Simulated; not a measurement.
# Magnetic state of EuSi2 from several starts

A self-consistent run ends on one state, which hangs on the start. Several orders of EuSi2 are therefore started and their energies compared.

Calculated with an electronic-structure code; LDA with U = 6 eV on Eu f; plane-wave spin-polarised DFT, collinear, default PAW files, self-consistent single point.

Most raw output is cut from this account.

### Step 1. Set-up

The structure is hexagonal, space group P6/mmm (No. 191). Conventional cell: a = 4.052 Å, b = 4.052 Å, c = 4.482 Å, α = 90.00°, β = 90.00°, γ = 120.00°. Nearest to Eu lie 12 Si at 3.24 Å. Nearest to Si lie 3 Si at 2.34 Å and 6 Eu at 3.24 Å. Farther neighbours are not listed.

### Step 2. Start 1: ferro +

The first start has every moment pointing the same way.

Contents of input.yaml:

```yaml
crystal:
  lattice:
    - [4.052, 0.0, 0.0]
    - [-2.026, 3.5091349361, 0.0]
    - [0.0, 0.0, 4.482]
  atoms:
    - { symbol: Eu, position: [0.0, 0.0, 0.0], spin: 7.0 }
    - { symbol: Si, position: [0.3333333333, 0.6666666667, 0.5] }
    - { symbol: Si, position: [0.6666666667, 0.3333333333, 0.5] }
magnetization:
  spin_polarized: true
kpoints:
  mp_grid: { grid: [10, 10, 8] }
hamiltonian:
  xc: lda
  hubbard: { sites: [{ species: Eu, l: f, u_eff: 6.0 }] }
scf:
  occupations: { method: fermi_dirac, width: 0.15 }
  lower_state_search: "off"
checkpoint:
  write: ground.run
  compress: false
  write_wavefunctions: false
  write_every: 100000
```

Launch:

```console
$ dft run input.yaml --threads 2 --pin off --max-ram 5120MiB --backend cpu --events-out ev --progress --plain --runs-dir out
```

Elapsed: 9.3 s, on 2 threads of Arm Neoverse V2, shared host; peak memory 0.46 GiB.

Site moment by atom:

```csv
atom,site moment (μB)
Eu1,6.87
Si2,-0.02
Si3,-0.02
```

The run ends ferromagnetic, with moments up to 6.87 μB.

### Step 3. Order 2, typed as antiferro q=(0,1/2,1/2) +−

Wavevectors q are in fractions of the reciprocal vectors of the first cell as typed.

Now an order with opposed moments, at the same cutoff and smearing.

The cell is doubled to 6 atoms to hold this order.

input.yaml, the sections that differ from step 2:

```yaml
crystal:
  lattice:
    - [4.052, 0.0, 0.0]
    - [-4.052, 7.0182698722, 0.0]
    - [-2.026, 3.5091349361, 4.482]
  atoms:
    - { symbol: Eu, position: [0.0, 0.0, 0.0], spin: 7.0 }
    - { symbol: Eu, position: [0.0, 0.5, 0.0], spin: -7.0 }
    - { symbol: Si, position: [0.3333333333, 0.0833333333, 0.5] }
    - { symbol: Si, position: [0.3333333333, 0.5833333333, 0.5] }
    - { symbol: Si, position: [0.6666666667, 0.9166666666, 0.5] }
    - { symbol: Si, position: [0.6666666667, 0.4166666666, 0.5] }
kpoints:
  mp_grid: { grid: [9, 9, 9] }
# magnetization, hamiltonian, scf, checkpoint: as in step 2
```

It took 45 s on 2 threads; peak memory 1.2 GiB; 89 s of CPU time.

Site moment by atom:

```csv
atom,site moment (μB)
Eu1,6.88
Eu2,-6.88
Si3,0.00
Si4,0.00
Si5,0.00
Si6,0.00
```

The run ends antiferromagnetic, with moments up to 6.88 μB, 1.32 meV an atom below the first run in free energy.

### Step 4. Run 3 (antiferro q=(0,1/2,0) +−)

The density is converged from the given moments; the state reached depends on that start.

The cell is doubled to 6 atoms to hold this order.

This run holds the same structure in another cell (c 6.042 → 4.482 Å, α 47.9 → 90.0°, β 109.6 → 90.0°).

input.yaml, the sections that differ from step 3:

```yaml
crystal:
  lattice:
    - [4.052, 0.0, 0.0]
    - [-4.052, 7.0182698722, 0.0]
    - [0.0, 0.0, 4.482]
  atoms:
    - { symbol: Eu, position: [0.0, 0.0, 0.0], spin: 7.0 }
    - { symbol: Eu, position: [0.0, 0.5, 0.0], spin: -7.0 }
    - { symbol: Si, position: [0.3333333333, 0.3333333334, 0.5] }
    - { symbol: Si, position: [0.3333333333, 0.8333333333, 0.5] }
    - { symbol: Si, position: [0.6666666667, 0.1666666666, 0.5] }
    - { symbol: Si, position: [0.6666666667, 0.6666666666, 0.5] }
kpoints:
  mp_grid: { grid: [10, 5, 8] }
# magnetization, hamiltonian, scf, checkpoint: as in step 3
```

Wall time 69 s (2 threads); peak memory 1 GiB; 2.3 min of CPU time.

Site moment by atom:

```csv
atom,site moment (μB)
Eu1,6.88
Eu2,-6.88
Si3,0.01
Si4,-0.01
Si5,-0.01
Si6,0.01
```

The run ends antiferromagnetic, with moments up to 6.88 μB, 1.56 meV an atom below the first run in free energy.

### Step 5. Order 4, typed as antiferro q=(0,0,1/2) +−

A self-consistent run from these starting moments shows which magnetic state they lead to.

This order needs a doubled cell of 6 atoms.

This run holds the same structure in another cell (b 8.104 → 4.052 Å, c 4.482 → 8.964 Å).

input.yaml, the sections that differ from step 4:

```yaml
crystal:
  lattice:
    - [4.052, 0.0, 0.0]
    - [-2.026, 3.5091349361, 0.0]
    - [0.0, 0.0, 8.964]
  atoms:
    - { symbol: Eu, position: [0.0, 0.0, 0.0], spin: 7.0 }
    - { symbol: Eu, position: [0.0, 0.0, 0.5], spin: -7.0 }
    - { symbol: Si, position: [0.3333333333, 0.6666666667, 0.25] }
    - { symbol: Si, position: [0.3333333333, 0.6666666667, 0.75] }
    - { symbol: Si, position: [0.6666666667, 0.3333333333, 0.25] }
    - { symbol: Si, position: [0.6666666667, 0.3333333333, 0.75] }
kpoints:
  mp_grid: { grid: [10, 10, 4] }
# magnetization, hamiltonian, scf, checkpoint: as in step 4
```

Wall time 18 s (2 threads); peak memory 0.65 GiB.

The run ends antiferromagnetic, with moments up to 6.89 μB, 4.32 meV an atom below the first run in free energy.

### Step 6. The states side by side

Lowest of the starts tried; no proof of the ground state. Ranking, by row:

```csv
typed order,final state,order kept,energy over the lowest (meV an atom),energy (meV a magnetic atom),largest moment (μB),net moment (μB a cell),atoms
"antiferro q=(0,0,1/2) +-",antiferromagnetic,yes,0,0,6.891,0,6
"antiferro q=(0,1/2,0) +-",antiferromagnetic,yes,2.757,8.271,6.882,0,6
"antiferro q=(0,1/2,1/2) +-",antiferromagnetic,yes,2.995,8.986,6.882,0,6
ferro +,ferromagnetic,yes,4.32,12.96,6.871,7.016,3
```

### Step 7. Do the couplings give these energies?

Couplings from a run on the lowest state (constrained moments), the nearest shells, then any above a tenth of the largest J:

```csv
pair,distance (Å),mean J (meV),range within the shell (meV)
Eu–Eu,4.05,0.359,0
Eu–Eu,4.48,-0.810,0
Eu–Eu,6.04,-0.322,0
Eu–Eu,7.02,0.0371,0
Eu–Eu,8.10,0.0305,0
Eu–Eu,8.33,-0.156,0
Eu–Eu,8.96,0.0174,0
Eu–Eu,9.26,1.6e-4,0
```

With E = −Σ J e·e over ordered pairs, summed pair by pair out to 11.38 Å, the orders cost (meV a magnetic atom):

```csv
typed order,self-consistent,from the couplings
"antiferro q=(0,0,1/2) +-",0.0,0.0
"antiferro q=(0,1/2,0) +-",8.3,9.4
"antiferro q=(0,1/2,1/2) +-",9.0,10.0
ferro +,13.0,14.7
```

### Step 8. What came out

| Quantity | Value |
| --- | --- |
| lowest state found | antiferromagnetic (typed antiferro q=(0,0,1/2) +−) |
| largest site moment in that state | 6.89 μB |
| net moment a cell in that state | 0 μB |
| next state | antiferromagnetic, 8.27 meV a magnetic atom higher |

What this shows: Of the runs that finished, the antiferromagnetic state from the start «antiferro q=(0,0,1/2) +−» lies lowest, with moments up to 6.89 μB, 8.3 meV a magnetic atom below the next, another antiferromagnetic state. The moments on Eu change by no more than 1 % between the orders, so they keep their size. The couplings rank the orders as the self-consistent runs do; the largest miss is 1.73 meV, on an order at 13.0 meV.

Caveats: The k meshes of the cells are not all equivalent, which blurs small differences. Only free energies at a smearing of 0.15 eV are compared; with states at the Fermi level the differences shift at zero width. Only 4 distinct end states were reached, which is no proof of the ground state: further patterns and wavevectors are not in the ranking. The cell is a database entry; whether it is the phase that this substance takes at low temperature was not checked, so the results belong to this structure alone. The program's own search for lower states was off in the run that this rests on. The 4f shell is half filled, so it carries no orbital moment to first order.

[Logs and program files are shortened in this print: banners, set-up blocks, solver, clock and traceback lines can be left out without a mark of their own.]

[Logs are printed without paths, hosts, clocks, repeated set-up lines and the standing remarks that a program may print on its own settings, such as how far it seeks lower states.]

[Hosts, paths, dates, database ids (printed as entryN), source tags and the programs' standing remarks are cut or masked in the printed files.]

[Where a cell is said to come from a database of computed structures, the database is the Materials Project.]
